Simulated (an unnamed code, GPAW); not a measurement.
# Optical response of a layer of Te2Pt (model structure)

Wanted: the polarisability per area and the absorbance of a Te2Pt (model structure) sheet. The structure is a model built here, which may or may not match a known phase. The cell is first relaxed with the unnamed code.

Method: DFT, PBE, plane-wave PAW (GPAW data sets), scalar-relativistic, RPA, optical limit, in GPAW 26.7.0.

Most raw output is cut from this account.

## 1. The starting structure

The cell holds 3 atoms: 1 Pt and 2 Te. Its edges and angles: a = 4.010 Å, b = 4.010 Å, c = 28.893 Å, α = 90.0°, β = 90.0°, γ = 120.0°. All Pd replaced by Pt in a single layer of Te2Pd. Vacuum lies along c. The height across the vacuum is the one that the program set for its solve, not the one typed.

## 2. Relaxation

The structure was built or cut out here, so it is relaxed before any spectrum is computed.

This step: DFT, PBE, plane-wave PAW, default files, scalar-relativistic, relaxation (unnamed code).

input.yaml reads:

```yaml
crystal:
  lattice:
    - [4.0102384325, 2.9e-09, 0.0]
    - [-2.0051192188, 3.4729683564, 0.0]
    - [0.0, 0.0, 18.5631]
  atoms:
    - { symbol: Pt, position: [0.3333333333, 0.6666666667, 0.5] }
    - { symbol: Te, position: [0.0, 0.0, 0.56858834] }
    - { symbol: Te, position: [0.6666666667, 0.3333333333, 0.43141166] }
  periodic: [true, true, false]
kpoints:
  mp_grid: { grid: [7, 7, 1] }
scf:
  occupations: { method: fermi_dirac, width: 0.05 }
hamiltonian:
  xc: pbe
output:
  forces: true
  stress: true
  write_density: true
  write_potential: true
  elf: true
  volumetric_format: npy
relax:
  f_tol: 0.02
  max_steps: 50
  cell: {}
```

Launch:

```bash
> dft run input.yaml --threads 1 --pin off --max-ram 4096MiB --backend cpu --events-out ev --progress --plain --runs-dir out
```

The job ended after 32 s (1 thread of Arm Neoverse V1, shared host; peak memory 0.55 GiB).

With the open boundary the program solves in a cell lengthened to 28.9 Å along the normal; volumes below are of that cell.

The steps of the relaxation:

| step | energy less that of the first step (eV) | largest force component (eV/Å) | volume (Å³) |
| --- | --- | --- | --- |
| 1 | 0.0000 | 1.4455 | 402.40 |
| 2 | -0.1026 | 0.7995 | 407.13 |
| 3 | -0.1721 | 0.0333 | 406.11 |
| 4 | -0.1723 | 0.0043 | 405.40 |
| 5* | -0.1725 | 0.0043 | 405.40 |

Relaxation steps marked * repeat the geometry before them on a plane-wave basis chosen anew for their cell, so energy and pressure can jump there.

Forces are held to the 12 operations that the run works with; a distortion that breaks them can't arise in this run.

| cell as run | before | after | change |
| --- | --- | --- | --- |
| a (Å) | 4.010 | 4.025 | +0.4 % |
| b (Å) | 4.010 | 4.025 | +0.4 % |

The atoms that moved most (Å, along periodic axes as changes of fractional coordinates times the final cell, across vacuum about the mean position):

| atom | dx | dy | dz | length |
| --- | --- | --- | --- | --- |
| Te2 | 0.000 | 0.000 | 0.115 | 0.115 |
| Te3 | 0.000 | 0.000 | -0.115 | 0.115 |

Final coordinates:

```
Pt Te
1.0
     4.02512    0.00000    0.00000
    -2.01256    3.48586    0.00000
     0.00000    0.00000   28.89285
Pt Te
1 2
Direct
  0.33333 0.66667 0.32124
  0.00000 0.00000 0.36929
  0.66667 0.33333 0.27319
```

The relaxation ends with a largest force component of 0.0043 eV/Å.

## 3. Ground state

First the ground state: is it a metal or has it a gap?

This step: DFT, PBE, plane-wave PAW (GPAW data sets), scalar-relativistic, ground state (GPAW 26.7.0).

The cell differs from the one that the last finished run ended in (c 28.893 → 18.563 Å).

gs.py reads:

```python
from ase import Atoms
from ase.dft.bandgap import bandgap
from gpaw import GPAW, PW, FermiDirac

atoms = Atoms(['Pt', 'Te', 'Te'],
              cell=[[4.025124031062, 0.000000002922, 0.000000000000],
                    [-2.012562018062, 3.485859662822, 0.000000000000],
                    [0.000000000000, 0.000000000000, 18.563100000000]],
              scaled_positions=[[0.333333333333, 0.666666666667, 0.500000000000],
                                [0.000000000000, 0.000000000000, 0.574781169400],
                                [0.666666666667, 0.333333333333, 0.425218830600]],
              pbc=[True, True, False])
atoms.calc = GPAW(mode=PW(500), xc='PBE', kpts={'size': (7, 7, 1), 'gamma': True},
                  occupations=FermiDirac(0.05), maxiter=150, txt='gs.txt')
print('energy (eV)', atoms.get_potential_energy())
print('Fermi level (eV)', atoms.calc.get_fermi_level())
print('valence electrons', atoms.calc.get_number_of_electrons())
print('gap (eV)', bandgap(atoms.calc, output=None)[0])
print('direct gap (eV)', bandgap(atoms.calc, direct=True, output=None)[0])
atoms.calc.write('gs.gpw')
```

Launch:

```bash
> OMP_NUM_THREADS=1 python gs.py
```

Numbers from this step:

```
energy                 : -13.95 eV
Fermi energy           : -0.7508 eV
gap on the k-mesh      : 0.8556 eV
direct gap on the mesh : 1.370 eV
electrons              : 28
```

There is a gap, 0.86 eV on this mesh (points off the mesh can give less), so no carriers' term is needed.

## 4. Bands for the response

The response needs many more empty bands than the density does.

This step: DFT, PBE, plane-wave PAW (GPAW data sets), scalar-relativistic, bands at fixed density (GPAW 26.7.0).

nscf.py reads:

```python
from ase.dft.bandgap import bandgap
from gpaw import GPAW, FermiDirac

calc = GPAW('gs.gpw').fixed_density(kpts={'size': (18, 18, 1), 'gamma': True}, nbands=61, convergence={'bands': 55},
                                    occupations=FermiDirac(0.001), txt='nscf.txt')
print('gap (eV)', bandgap(calc, output=None)[0])
print('direct gap (eV)', bandgap(calc, direct=True, output=None)[0])
print('top band over the Fermi level (eV)', min(calc.get_eigenvalues(kpt=k)[54] for k in range(len(calc.get_ibz_k_points()))) - calc.get_fermi_level())
calc.write('full.gpw', mode='all')
```

Launch:

```bash
> OMP_NUM_THREADS=1 python nscf.py
```

This step gave:

```
gap on the k-mesh      : 0.7365 eV
direct gap on the mesh : 1.022 eV
```

## 5. Dielectric function, RPA

Transitions between filled and empty bands, summed over the zone, give the optical response, so mesh, band count and broadening shape it.

The induced potential is part of this response.

This step: DFT, PBE, plane-wave PAW (GPAW data sets), scalar-relativistic, RPA, optical limit (GPAW 26.7.0).

df.py reads:

```python
from gpaw.response.df import DielectricFunction

df = DielectricFunction('full.gpw', frequencies={'type': 'nonlinear', 'domega0': 0.03, 'omega2': 8},
                        ecut=30,
                        eta=0.1,
                        nbands=55,
                        truncation='2D',
                        txt='df.txt')
for direction in ['x', 'z']:
    df.get_polarizability(xc='RPA', direction=direction, filename=f'df_{direction}.csv')
```

Launch:

```bash
> OMP_NUM_THREADS=1 python df.py
```

Read-outs, printed or worked out from the files:

| Property | Result |
| --- | --- |
| static polarisability along x | 10.87 Å |

The absorbance of the free sheet, E ∥ x has structure finer than the step of the table below, so its rows give means over 0.5 eV, whole bins alone (the curve runs from 0 to 15.0 eV). Peaks (eV: height): 1.45: 12.7, 2.28: 10.5, 3.47: 10.5, 5.17: 16.6, 9.96: 8.59.

Sum at mesh points, not converged in k; values under the direct gap are tails of Lorentzian lines. The absorbance of the free sheet, E ∥ x by photon energy; means over each step:

| photon energy (eV) | absorbance of the free sheet, E ∥ x (%) |
| --- | --- |
| 0.5 | 0.239 |
| 1.0 | 4.91 |
| 1.5 | 11.4 |
| 2.0 | 9.47 |
| 2.5 | 9.95 |
| 3.0 | 8.38 |
| 3.5 | 8.50 |
| 4.0 | 5.67 |
| 4.5 | 9.11 |
| 5.0 | 14.2 |
| 5.5 | 14.5 |
| 6.0 | 12.0 |
| 6.5 | 7.61 |
| 7.0 | 5.95 |
| 7.5 | 4.58 |
| 8.0 | 4.61 |
| 8.5 | 6.01 |
| 9.0 | 6.47 |
| 9.5 | 6.94 |
| 10.0 | 8.19 |
| 10.5 | 7.22 |
| 11.0 | 7.01 |
| 11.5 | 5.76 |
| 12.0 | 5.31 |
| 12.5 | 4.76 |
| 13.0 | 5.00 |
| 13.5 | 5.50 |
| 14.0 | 4.87 |
| 14.5 | 4.50 |

The Im polarisability per area has structure finer than the step of the table below, so its rows give means over 0.5 eV, whole bins alone (the curve runs from 0 to 15.0 eV). Peaks (eV: height): E ∥ x 1.28: 16.4, 5.17: 6.10; E ∥ z 4.84: 0.153, 11.48: 0.341, 12.75: 0.327.

Sum at mesh points, not converged in k; values under the direct gap are tails of Lorentzian lines. The Im polarisability per area by photon energy; means over each step:

| photon energy (eV) | E ∥ x (Å) | E ∥ z (Å) |
| --- | --- | --- |
| 0.5 | 0.658 | 6.5e-4 |
| 1.0 | 7.67 | 0.00190 |
| 1.5 | 13.8 | 0.00845 |
| 2.0 | 8.34 | 0.0286 |
| 2.5 | 6.99 | 0.0295 |
| 3.0 | 4.82 | 0.0314 |
| 3.5 | 4.22 | 0.0501 |
| 4.0 | 2.37 | 0.0428 |
| 4.5 | 3.51 | 0.0796 |
| 5.0 | 5.23 | 0.121 |
| 5.5 | 4.91 | 0.0880 |
| 6.0 | 3.62 | 0.110 |
| 6.5 | 2.01 | 0.122 |
| 7.0 | 1.43 | 0.121 |
| 7.5 | 1.01 | 0.136 |
| 8.0 | 0.949 | 0.125 |
| 8.5 | 1.18 | 0.145 |
| 9.0 | 1.21 | 0.168 |
| 9.5 | 1.23 | 0.186 |
| 10.0 | 1.40 | 0.191 |
| 10.5 | 1.17 | 0.209 |
| 11.0 | 1.08 | 0.266 |
| 11.5 | 0.837 | 0.319 |
| 12.0 | 0.736 | 0.285 |
| 12.5 | 0.630 | 0.287 |
| 13.0 | 0.637 | 0.293 |
| 13.5 | 0.678 | 0.236 |
| 14.0 | 0.576 | 0.261 |
| 14.5 | 0.511 | 0.322 |

## 6. Summary of results

```json
{
  "static polarisability along x": "10.9 Å"
}
```

In words: At this level (PBE, RPA) the Te2Pt sheet has a static in-plane polarisability of 10.87 Å and absorbs 10.5 % of green light at normal incidence. On the mesh the gap is 0.74 eV and the least direct gap 1.02 eV, so on this mesh the band edges lie at different points. Excitons and phonon-assisted transitions are missing; PBE gaps are as a rule too small, which pulls the onset down and the polarisability up. Spin-orbit coupling is left out although heavy atoms are present. GPAW gives the polarisability directly, with the Coulomb interaction cut off across the sheet. In this version of GPAW the matrix elements of the optical limit are incomplete, which can lower ε − 1 by up to a tenth where first-row anions or d states rule, and shift it by more in d metals. The sum runs over mesh points 0.10 Å⁻¹ apart with no interpolation, so peaks are partly noise of the mesh; over so small a direct gap single mesh points weigh heavily, so ε∞, n and their changes from run to run can be far off.

[Machine, clock and banner lines and Python warnings are left out of the logs.]

[Logs are printed without paths, hosts, clocks, repeated set-up lines and the standing remarks that a program may print on its own settings, such as how far it seeks lower states.]

[Hosts, paths, dates, database ids (printed as entryN), source tags and the programs' standing remarks are cut or masked in the printed files.]
